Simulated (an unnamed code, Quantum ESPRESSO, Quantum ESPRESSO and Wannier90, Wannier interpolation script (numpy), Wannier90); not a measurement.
**Berry curvature and Hall response of FeCo**

Aim: the intrinsic anomalous Hall and Nernst conductivities of FeCo, and how far they are converged.

Method: PBEsol, plane waves, spinors with spin–orbit coupling; Wannier interpolation, in Quantum ESPRESSO and Wannier90.

**1. Starting point**

The structure is orthorhombic, space group Cmmm (No. 65). Conventional cell: a = 2.833 Å, b = 4.014 Å, c = 3.995 Å, α = 90.00°, β = 90.00°, γ = 90.00°. Nearest to Fe lie 4 Co at 2.45 Å and 4 Fe at 2.46 Å. Nearest to Co lie 4 Fe at 2.45 Å and 4 Co at 2.46 Å. Farther neighbours are not listed.

The cell is taken from the Materials Project. The cell comes from a database of computed structures and need not be a phase that has been made.

**2. The state with spin–orbit coupling**

Without spin–orbit coupling the anomalous Hall conductivity of a collinear magnet vanishes, so the run uses two-component states. It also sets the energy scale for the windows of the Wannier step. With the coupling on, the direction of the moments lowers the symmetry and decides which components may be finite.

Starting order: parallel moments, majority spin along (0.00, 0.00, 1.00).

Contents of scf.in:

```
&control
  calculation = 'scf', prefix = 'w', outdir = './tmp', pseudo_dir = './pseudo'
/
&system
  ibrav = 0, nat = 2, ntyp = 2
  ecutwfc = 66
  occupations = 'smearing', smearing = 'fd', degauss = 0.003675
  nbnd = 55
  noncolin = .true., lspinorb = .true.
  starting_magnetization(1) = 0.262, angle1(1) = 0.0000, angle2(1) = 0.0000
  starting_magnetization(2) = 0.176, angle1(2) = 0.0000, angle2(2) = 0.0000
/
&electrons
  conv_thr = 1e-09, mixing_beta = 0.4, mixing_mode = 'TF', electron_maxstep = 100
/
CELL_PARAMETERS angstrom
 1.41672541 -2.00724855 0.00000000
 1.41672541 2.00724855 0.00000000
 0.00000000 0.00000000 3.99452023
ATOMIC_SPECIES
 Fe 1.0 Fe.upf
 Co 1.0 Co.upf
ATOMIC_POSITIONS crystal
 Fe 0.50000000 0.50000000 0.50000000
 Co 0.00000000 0.00000000 0.00000000
K_POINTS automatic
 9 9 5 0 0 0
```

Command:

```bash
> OMP_NUM_THREADS=1 mpirun -n 2 pw.x -nk 2 -in scf.in > scf.out
```

Output:

```text
[excerpt: banner, timings and solver notes left out]
Program PWSCF v.7.5 starts
     bravais-lattice index     =            0
     lattice parameter (alat)  =       4.6428  a.u.
     unit-cell volume          =     153.3127 (a.u.)^3
     number of atoms/cell      =            2
     number of atomic types    =            2
     number of electrons       =        33.00
     number of Kohn-Sham states=           55
     kinetic-energy cutoff     =      66.0000  Ry
     charge density cutoff     =     264.0000  Ry
     scf convergence threshold =      1.0E-09
     mixing beta               =       0.4000
     number of iterations used =            8  TF        mixing
     Exchange-correlation= PBESOL
                           (   1   4  10   8   0   0   0)
     Noncollinear calculation with spin-orbit
     celldm(1)=   4.642791  celldm(2)=   0.000000  celldm(3)=   0.000000
     celldm(4)=   0.000000  celldm(5)=   0.000000  celldm(6)=   0.000000
     crystal axes: (cart. coord. in units of alat)
               a(1) = (   0.576641  -0.816998   0.000000 )
               a(2) = (   0.576641   0.816998   0.000000 )
               a(3) = (   0.000000   0.000000   1.625864 )
     reciprocal axes: (cart. coord. in units 2 pi/alat)
               b(1) = (  0.867091 -0.611997  0.000000 )
               b(2) = (  0.867091  0.611997 -0.000000 )
               b(3) = ( -0.000000  0.000000  0.615057 )
     PseudoPot. # 1 for Fe read from file:
     ./pseudo/Fe.upf
     Pseudo is Norm-conserving + core correction, Zval = 16.0
     Generated using ONCVPSP code by D. R. Hamann
     PseudoPot. # 2 for Co read from file:
     ./pseudo/Co.upf
     Pseudo is Norm-conserving + core correction, Zval = 17.0
     Generated using ONCVPSP code by D. R. Hamann
     atomic species   valence    mass     pseudopotential
     Fe               16.00     1.00000     Fe( 1.00)
     Co               17.00     1.00000     Co( 1.00)
      8 Sym. Ops., with inversion, found
   Cartesian axes
     site n.     atom                  positions (alat units)
         1        Fe     tau(   1) = (   0.5766408   0.0000000   0.8129322  )
         2        Co     tau(   2) = (   0.0000000   0.0000000   0.0000000  )
     number of k points=    75  Fermi-Dirac smearing, width (Ry)=  0.0037
                       cart. coord. in units 2pi/alat
        k(    1) = (   0.0000000   0.0000000   0.0000000), wk =   0.0024691
        k(    2) = (   0.0000000   0.0000000   0.1230115), wk =   0.0049383
[... cut ...]
    16.8034  16.9238  17.5759  17.7565  17.9108  17.9428  18.1750  18.1848
    19.2905  19.4909  19.7335  20.2081  20.3113  20.8907  25.7127  26.9456
    27.2688  27.4517  27.6807  27.8437  28.0010  28.2579  33.7793  34.1570
    34.8106  35.1264  36.4633  36.5696  38.1193  38.5768  38.6051
          k =-0.0000-0.5440 0.1230 (  1390 PWs)   bands (ev):
   -77.6777 -75.8423 -69.7622 -66.9300 -42.0304 -41.4801 -40.5455 -39.3731
   -38.8438 -38.5990 -36.7379 -36.2775 -35.5734 -33.4991 -32.9132 -32.6674
    13.3274  13.4294  13.4510  14.5944  14.8474  15.2008  15.3210  15.8520
    16.5717  16.6942  17.4104  17.4249  17.4694  17.6475  18.1742  18.9442
    19.1900  19.4501  19.8104  19.8692  20.7250  20.8918  25.0924  25.7133
    25.8516  27.0120  28.3016  28.6636  28.7936  29.0697  33.9146  34.8814
    35.2719  35.9752  36.0061  36.1217  36.4854  36.5387  40.1681
          k =-0.0000-0.5440 0.2460 (  1391 PWs)   bands (ev):
   -77.6775 -75.8422 -69.7622 -66.9299 -42.0292 -41.4791 -40.5443 -39.3716
   -38.8427 -38.5979 -36.7382 -36.2802 -35.5735 -33.4992 -32.9160 -32.6676
    13.7601  13.7784  13.9290  14.7418  15.1616  15.4829  15.5282  15.8061
    16.3718  16.4817  16.5015  16.8093  17.2599  17.6487  18.1651  18.2655
    18.6993  19.2782  19.5642  20.8926  21.0040  22.2960  22.9299  23.9120
    26.3140  27.2199  27.3767  28.2877  30.5656  31.0420  33.1191  33.6703
    34.6772  35.2656  35.5189  36.2509  38.1678  38.6976  42.4747
     the Fermi energy is    18.5838 ev
!    total energy              =    -555.88351433 Ry
     estimated scf accuracy    <          2.8E-10 Ry
     smearing contrib. (-TS)   =      -0.00111241 Ry
     internal energy E=F+TS    =    -555.88240192 Ry
     The total energy is F=E-TS. E is the sum of the following terms:
     one-electron contribution =    -232.33732116 Ry
     hartree contribution      =     137.60191225 Ry
     xc contribution           =     -90.77000120 Ry
     ewald contribution        =    -370.37699181 Ry
     total magnetization       =    -0.00     0.00     4.31 Bohr mag/cell
     absolute magnetization    =     4.58 Bohr mag/cell
     convergence has been achieved in  13 iterations
     XML data file, charge density, pseudopotentials, collected wavefunctions
     Called by init_run:
     Called by electrons:
     Called by c_bands:
     Called by *egterg:
     Called by h_psi:
                                        0.00s GPU  (    1615 calls)
     General routines
     Parallel routines
=------------------------------------------------------------------------------=
   JOB DONE.
=------------------------------------------------------------------------------=
=------------------------------------------------------------------------------=
   JOB DONE.
=------------------------------------------------------------------------------=
```

Elapsed: 99 s, on 2 MPI ranks of Arm Neoverse V1, shared host; 3.3 min of CPU time.

Read from the output:

| Quantity | Value |
| --- | --- |
| Fermi energy | 18.58 eV |
| magnetization | 0, 0, 4.31 μB |
| absolute magnetization | 4.58 μB |

Spin moment in the sphere by atom:

```tsv
atom	x (μB)	y (μB)	z (μB)	size
Fe1	0.00	0.00	2.62	2.62
Co2	0.00	0.00	1.80	1.80
```

The run ends ferromagnetic, in the typed pattern.

**3. Reference path**

A path that lies mostly off the mesh serves as the test of the interpolation.

Contents of bands.in:

```
&control
  calculation = 'bands', prefix = 'w', outdir = './tmp', pseudo_dir = './pseudo', verbosity = 'low'
/
&system
  ibrav = 0, nat = 2, ntyp = 2
  ecutwfc = 66
  occupations = 'smearing', smearing = 'fd', degauss = 0.003675
  nbnd = 55
  noncolin = .true., lspinorb = .true.
  starting_magnetization(1) = 0.262, angle1(1) = 0.0000, angle2(1) = 0.0000
  starting_magnetization(2) = 0.176, angle1(2) = 0.0000, angle2(2) = 0.0000
/
&electrons
  conv_thr = 1e-09, mixing_beta = 0.4, mixing_mode = 'TF', electron_maxstep = 100, diago_full_acc = .true.
/
CELL_PARAMETERS angstrom
 1.41672541 -2.00724855 0.00000000
 1.41672541 2.00724855 0.00000000
 0.00000000 0.00000000 3.99452023
ATOMIC_SPECIES
 Fe 1.0 Fe.upf
 Co 1.0 Co.upf
ATOMIC_POSITIONS crystal
 Fe 0.50000000 0.50000000 0.50000000
 Co 0.00000000 0.00000000 0.00000000
K_POINTS crystal_b
6
 0.00000000 0.00000000 0.00000000 10
 -0.50000000 0.50000000 0.00000000 10
 -0.37454006 0.62545994 0.00000000 10
 0.37454006 0.37454006 0.00000000 10
 0.00000000 0.00000000 0.00000000 10
 0.00000000 0.00000000 0.50000000 10
```

Command:

```bash
> OMP_NUM_THREADS=1 mpirun -n 2 pw.x -nk 2 -in bands.in > bands.out
```

Output:

```text
[excerpt: banner, timings and solver notes left out]
[banner, memory and clock lines left out]
     bravais-lattice index     =            0
     lattice parameter (alat)  =       4.6428  a.u.
     unit-cell volume          =     153.3127 (a.u.)^3
     number of atoms/cell      =            2
     number of atomic types    =            2
     number of electrons       =        33.00
     number of Kohn-Sham states=           55
     kinetic-energy cutoff     =      66.0000  Ry
     charge density cutoff     =     264.0000  Ry
     Exchange-correlation= PBESOL
[...]
-77.7164 -75.8833 -69.8274 -67.0004 -41.8821 -41.4734 -40.3689 -39.2333
   -38.8619 -38.4094 -36.5142 -36.3174 -35.3223 -33.2503 -32.9664 -32.3952
    11.7273  11.8241  11.8612  12.1704  15.0514  15.1688  15.4547  15.5021
    16.4569  16.6022  16.6078  16.7344  16.7877  16.8113  16.9781  16.9900
    17.4475  17.7428  18.3060  18.5679  18.9424  19.5132  19.7690  20.1929
    33.6038  33.8588  34.1422  34.6120  38.9829  39.1798  39.2338  39.2870
    41.5011  41.6548  41.8888  41.9838  42.0541  42.1084  42.5956
     XML data file, pseudopotentials, collected wavefunctions
                                        0.00s GPU  (     874 calls)
                                        0.00s GPU  (     874 calls)
```

Elapsed: 35 s, on 2 MPI ranks.

**4. States on the Wannier mesh**

This interface needs every point of a uniform mesh, without symmetry, and many empty states for the outer window.

Contents of nscf.in:

```
&control
  calculation = 'nscf', prefix = 'w', outdir = './tmp', pseudo_dir = './pseudo', verbosity = 'low'
/
&system
  ibrav = 0, nat = 2, ntyp = 2
  ecutwfc = 66
  occupations = 'smearing', smearing = 'fd', degauss = 0.003675
  nbnd = 90
  noncolin = .true., lspinorb = .true.
  starting_magnetization(1) = 0.262, angle1(1) = 0.0000, angle2(1) = 0.0000
  starting_magnetization(2) = 0.176, angle1(2) = 0.0000, angle2(2) = 0.0000
  nosym = .true., noinv = .true.
/
&electrons
  conv_thr = 1e-09, mixing_beta = 0.4, mixing_mode = 'TF', electron_maxstep = 100, diago_full_acc = .true.
/
CELL_PARAMETERS angstrom
 1.41672541 -2.00724855 0.00000000
 1.41672541 2.00724855 0.00000000
 0.00000000 0.00000000 3.99452023
ATOMIC_SPECIES
 Fe 1.0 Fe.upf
 Co 1.0 Co.upf
ATOMIC_POSITIONS crystal
 Fe 0.50000000 0.50000000 0.50000000
 Co 0.00000000 0.00000000 0.00000000
K_POINTS crystal
144
 0.0000000000 0.0000000000 0.0000000000 0.00694444
 0.0000000000 0.0000000000 0.2500000000 0.00694444
 0.0000000000 0.0000000000 0.5000000000 0.00694444
 ... (the rest of the uniform mesh)
```

Command:

```bash
> OMP_NUM_THREADS=1 mpirun -n 2 pw.x -nk 2 -in nscf.in > nscf.out
```

Output:

```text
[excerpt: banner, timings and solver notes left out]
[banner, memory and clock lines left out]
     bravais-lattice index     =            0
     lattice parameter (alat)  =       4.6428  a.u.
     unit-cell volume          =     153.3127 (a.u.)^3
     number of atoms/cell      =            2
     number of atomic types    =            2
     number of electrons       =        33.00
     number of Kohn-Sham states=           90
     kinetic-energy cutoff     =      66.0000  Ry
     charge density cutoff     =     264.0000  Ry
[...]
new r_m :   0.4111 (alat units)  1.9088 (a.u.) for type    2
     The potential is recalculated from file :
     ./tmp/w.save/charge-density
     Starting wfcs are   40 randomized atomic wfcs +   50 random wfcs
     Band Structure Calculation
     End of band structure calculation
     Number of k-points >= 100: set verbosity='high' to print the bands.
     the Fermi energy is    18.5166 ev
     (compare with:    18.5838 eV, computed in scf)
     XML data file, pseudopotentials, collected wavefunctions
                                        0.00s GPU  (    2506 calls)
                                        0.00s GPU  (    2506 calls)
```

Elapsed: 3.5 min, on 2 MPI ranks.

**5. Overlaps, projections and spin matrices**

Overlaps between neighbouring points give spreads and the position operator; the spin matrices serve the spin current.

Contents of pw2wan.in:

```
&inputpp
  outdir = './tmp', prefix = 'w', seedname = 'w'
  write_mmn = .true., write_amn = .true., write_spn = .true., spn_formatted = .true.
/
```

Command:

```bash
> OMP_NUM_THREADS=1 mpirun -n 2 pw2wannier90.x -in pw2wan.in > pw2wannier90.out
```

Output:

```text
[excerpt: banner, timings and solver notes left out]
[banner, memory and clock lines left out]
     Reading nscf_save data
     ./tmp/w.save/
     IMPORTANT: XC functional enforced from input :
     Exchange-correlation= PBESOL
                           (   1   4  10   8   0   0   0)
     Any further DFT definition will be discarded
     Please, verify this is what you really want
     Reading collected, re-writing distributed wavefunctions
      Spin CASE ( non-collinear )
  Wannier mode is: standalone
  -----------------
  *** Reading nnkp
  -----------------
[...]
0.576641    0.000000    0.812932  1  1  1    1.000000
[... cut ...]
  *** Compute  A projections
  Number of local k points =      144
  AMN calculated
  ---------------
  *** Compute  M
  ---------------
  Number of local k points =      144
  MMN calculated
  ------------------
  *** Compute  Spin
  ------------------
  Number of local k points =      144
  SPIN calculated
  *** Orbital terms are not computed
  *** SHC terms are not computed
  ----------------
  *** Write bands
  ----------------
  *** Plot info is not printed
  *** Parity info is not printed
  ------------
  *** Stop pp
  ------------
     Internal routines:
     Internal routines:
```

It took 60 s on 2 MPI ranks; 2 min of CPU time.

**6. Wannier90**

The subspace is chosen for smoothness across the zone with the frozen states kept; with no localisation steps the functions are the projections of the trial orbitals on that subspace.

Contents of w.win:

```
num_wann = 36
num_bands = 74
exclude_bands = 1-16
dis_win_max = 69.14
dis_froz_max = 21.58
dis_num_iter = 100
dis_conv_tol = 1e-7
dis_mix_ratio = 0.8
num_iter = 0
conv_tol = 1e-6
conv_window = 4
num_print_cycles = 50
guiding_centres = true
spinors = true
spn_formatted = true
write_u_matrices = true
begin projections
f=0.500000,0.500000,0.500000:s;p;d
f=0.000000,0.000000,0.000000:s;p;d
end projections
begin unit_cell_cart
ang
 1.41672541 -2.00724855 0.00000000
 1.41672541 2.00724855 0.00000000
 0.00000000 0.00000000 3.99452023
end unit_cell_cart
begin atoms_frac
Fe 0.50000000 0.50000000 0.50000000
Co 0.00000000 0.00000000 0.00000000
end atoms_frac
mp_grid = 6 6 4
begin kpoints
 0.0000000000 0.0000000000 0.0000000000
 0.0000000000 0.0000000000 0.2500000000
 0.0000000000 0.0000000000 0.5000000000
 ... (the rest of the uniform mesh)
end kpoints
```

Command:

```bash
> OMP_NUM_THREADS=1 mpirun -n 2 wannier90.x w > wannier90.out
```

Output:

```text
[excerpt: banners, tables of k-points and intermediate centres left out]
                                    SYSTEM
                                    ------
                              Lattice Vectors (Ang)
                    a_1     1.416725  -2.007249   0.000000
                    a_2     1.416725   2.007249   0.000000
                    a_3     0.000000   0.000000   3.994520
                   Unit Cell Volume:      22.71859  (Ang^3)
                        Reciprocal-Space Vectors (Ang^-1)
                    b_1     2.217503  -1.565124   0.000000
                    b_2     2.217503   1.565124  -0.000000
                    b_3    -0.000000   0.000000   1.572951
 *----------------------------------------------------------------------------*
 |   Site       Fractional Coordinate          Cartesian Coordinate (Ang)     |
 +----------------------------------------------------------------------------+
 | fe   1   0.50000   0.50000   0.50000   |    1.41673   0.00000   1.99726    |
 | co   1   0.00000   0.00000   0.00000   |    0.00000   0.00000   0.00000    |
 *----------------------------------------------------------------------------*
                                ------------
                                K-POINT GRID
                                ------------
             Grid size =  6 x  6 x  4      Total points =  144
 *---------------------------------- MAIN ------------------------------------*
 |  Number of Wannier Functions               :                36             |
 |  Number of Objective Wannier Functions     :                36             |
 |  Number of input Bloch states              :                74             |
[... cut ...]
  WF centre and spread    4  (  1.416725,  0.000000,  1.997260 )     1.66177338
  WF centre and spread    5  (  1.416725, -0.000000,  1.997260 )     1.57374915
  WF centre and spread    6  (  1.416725, -0.000000,  1.997260 )     1.61437599
  WF centre and spread    7  (  1.416725, -0.000000,  1.997260 )     1.55764715
  WF centre and spread    8  (  1.416725, -0.000000,  1.997260 )     1.61607001
  WF centre and spread    9  (  1.416725, -0.000000,  1.997260 )     0.52066223
  WF centre and spread   10  (  1.416725,  0.000000,  1.997260 )     0.56191050
  WF centre and spread   11  (  1.416725,  0.000000,  1.997260 )     0.52206360
  WF centre and spread   12  (  1.416725, -0.000000,  1.997260 )     0.55588081
  WF centre and spread   13  (  1.416725,  0.000000,  1.997260 )     0.51872538
  WF centre and spread   14  (  1.416725,  0.000000,  1.997260 )     0.58201928
  WF centre and spread   15  (  1.416725,  0.000000,  1.997260 )     0.51720757
  WF centre and spread   16  (  1.416725,  0.000000,  1.997260 )     0.57076836
  WF centre and spread   17  (  1.416725, -0.000000,  1.997260 )     0.52189250
  WF centre and spread   18  (  1.416725,  0.000000,  1.997260 )     0.55268717
  WF centre and spread   19  (  0.000000,  0.000000, -0.000000 )     1.58370410
  WF centre and spread   20  (  0.000000,  0.000000,  0.000000 )     1.59964355
  WF centre and spread   21  (  0.000000,  0.000000,  0.000000 )     1.54217078
  WF centre and spread   22  (  0.000000,  0.000000, -0.000000 )     1.57442773
  WF centre and spread   23  ( -0.000000, -0.000000, -0.000000 )     1.52605058
  WF centre and spread   24  ( -0.000000, -0.000000,  0.000000 )     1.54753607
  WF centre and spread   25  ( -0.000000,  0.000000, -0.000000 )     1.50561995
  WF centre and spread   26  (  0.000000, -0.000000, -0.000000 )     1.54116618
  WF centre and spread   27  ( -0.000000, -0.000000,  0.000000 )     0.49900491
  WF centre and spread   28  ( -0.000000,  0.000000, -0.000000 )     0.52157518
  WF centre and spread   29  ( -0.000000, -0.000000,  0.000000 )     0.50680238
  WF centre and spread   30  ( -0.000000, -0.000000,  0.000000 )     0.52433776
  WF centre and spread   31  (  0.000000,  0.000000, -0.000000 )     0.49040372
  WF centre and spread   32  (  0.000000,  0.000000, -0.000000 )     0.52404507
  WF centre and spread   33  (  0.000000,  0.000000, -0.000000 )     0.49078691
  WF centre and spread   34  (  0.000000, -0.000000, -0.000000 )     0.52157694
  WF centre and spread   35  ( -0.000000, -0.000000,  0.000000 )     0.49843396
  WF centre and spread   36  (  0.000000, -0.000000, -0.000000 )     0.51692222
  Sum of centres and spreads ( 25.501057, -0.000000, 35.950682 )    35.89418447
         Spreads (Ang^2)       Omega I      =    19.564245186
        ================       Omega D      =     0.000015236
                               Omega OD     =    16.329924033
    Final Spread (Ang^2)       Omega Total  =    35.894184455
 Writing checkpoint file w.chk... done
 *---------------------------------------------------------------------------*
 |                               PLOTTING                                    |
 *---------------------------------------------------------------------------*
 *===========================================================================*
 *===========================================================================*
 All done: wannier90 exiting
```

Read from the output:

* gauge-invariant spread: 19.56 Å²
* diagonal spread: 1.52e-5 Å²
* off-diagonal spread: 16.33 Å²
* total spread: 35.89 Å²

(Part 1 of 4 ends here.)

[Logs and program files are shortened in this print: banners, set-up blocks, solver, clock and traceback lines can be left out without a mark of their own.]

[Logs are printed without paths, hosts, clocks, repeated set-up lines and the standing remarks that a program may print on its own settings, such as how far it seeks lower states.]

[Hosts, paths, dates, database ids (printed as entryN), source tags and the programs' standing remarks are cut or masked in the printed files.]

[Where a cell is said to come from a database of computed structures, the database is the Materials Project.]

[Lattice constants of own cells that a recipe calls measured were typed without a cited source.]
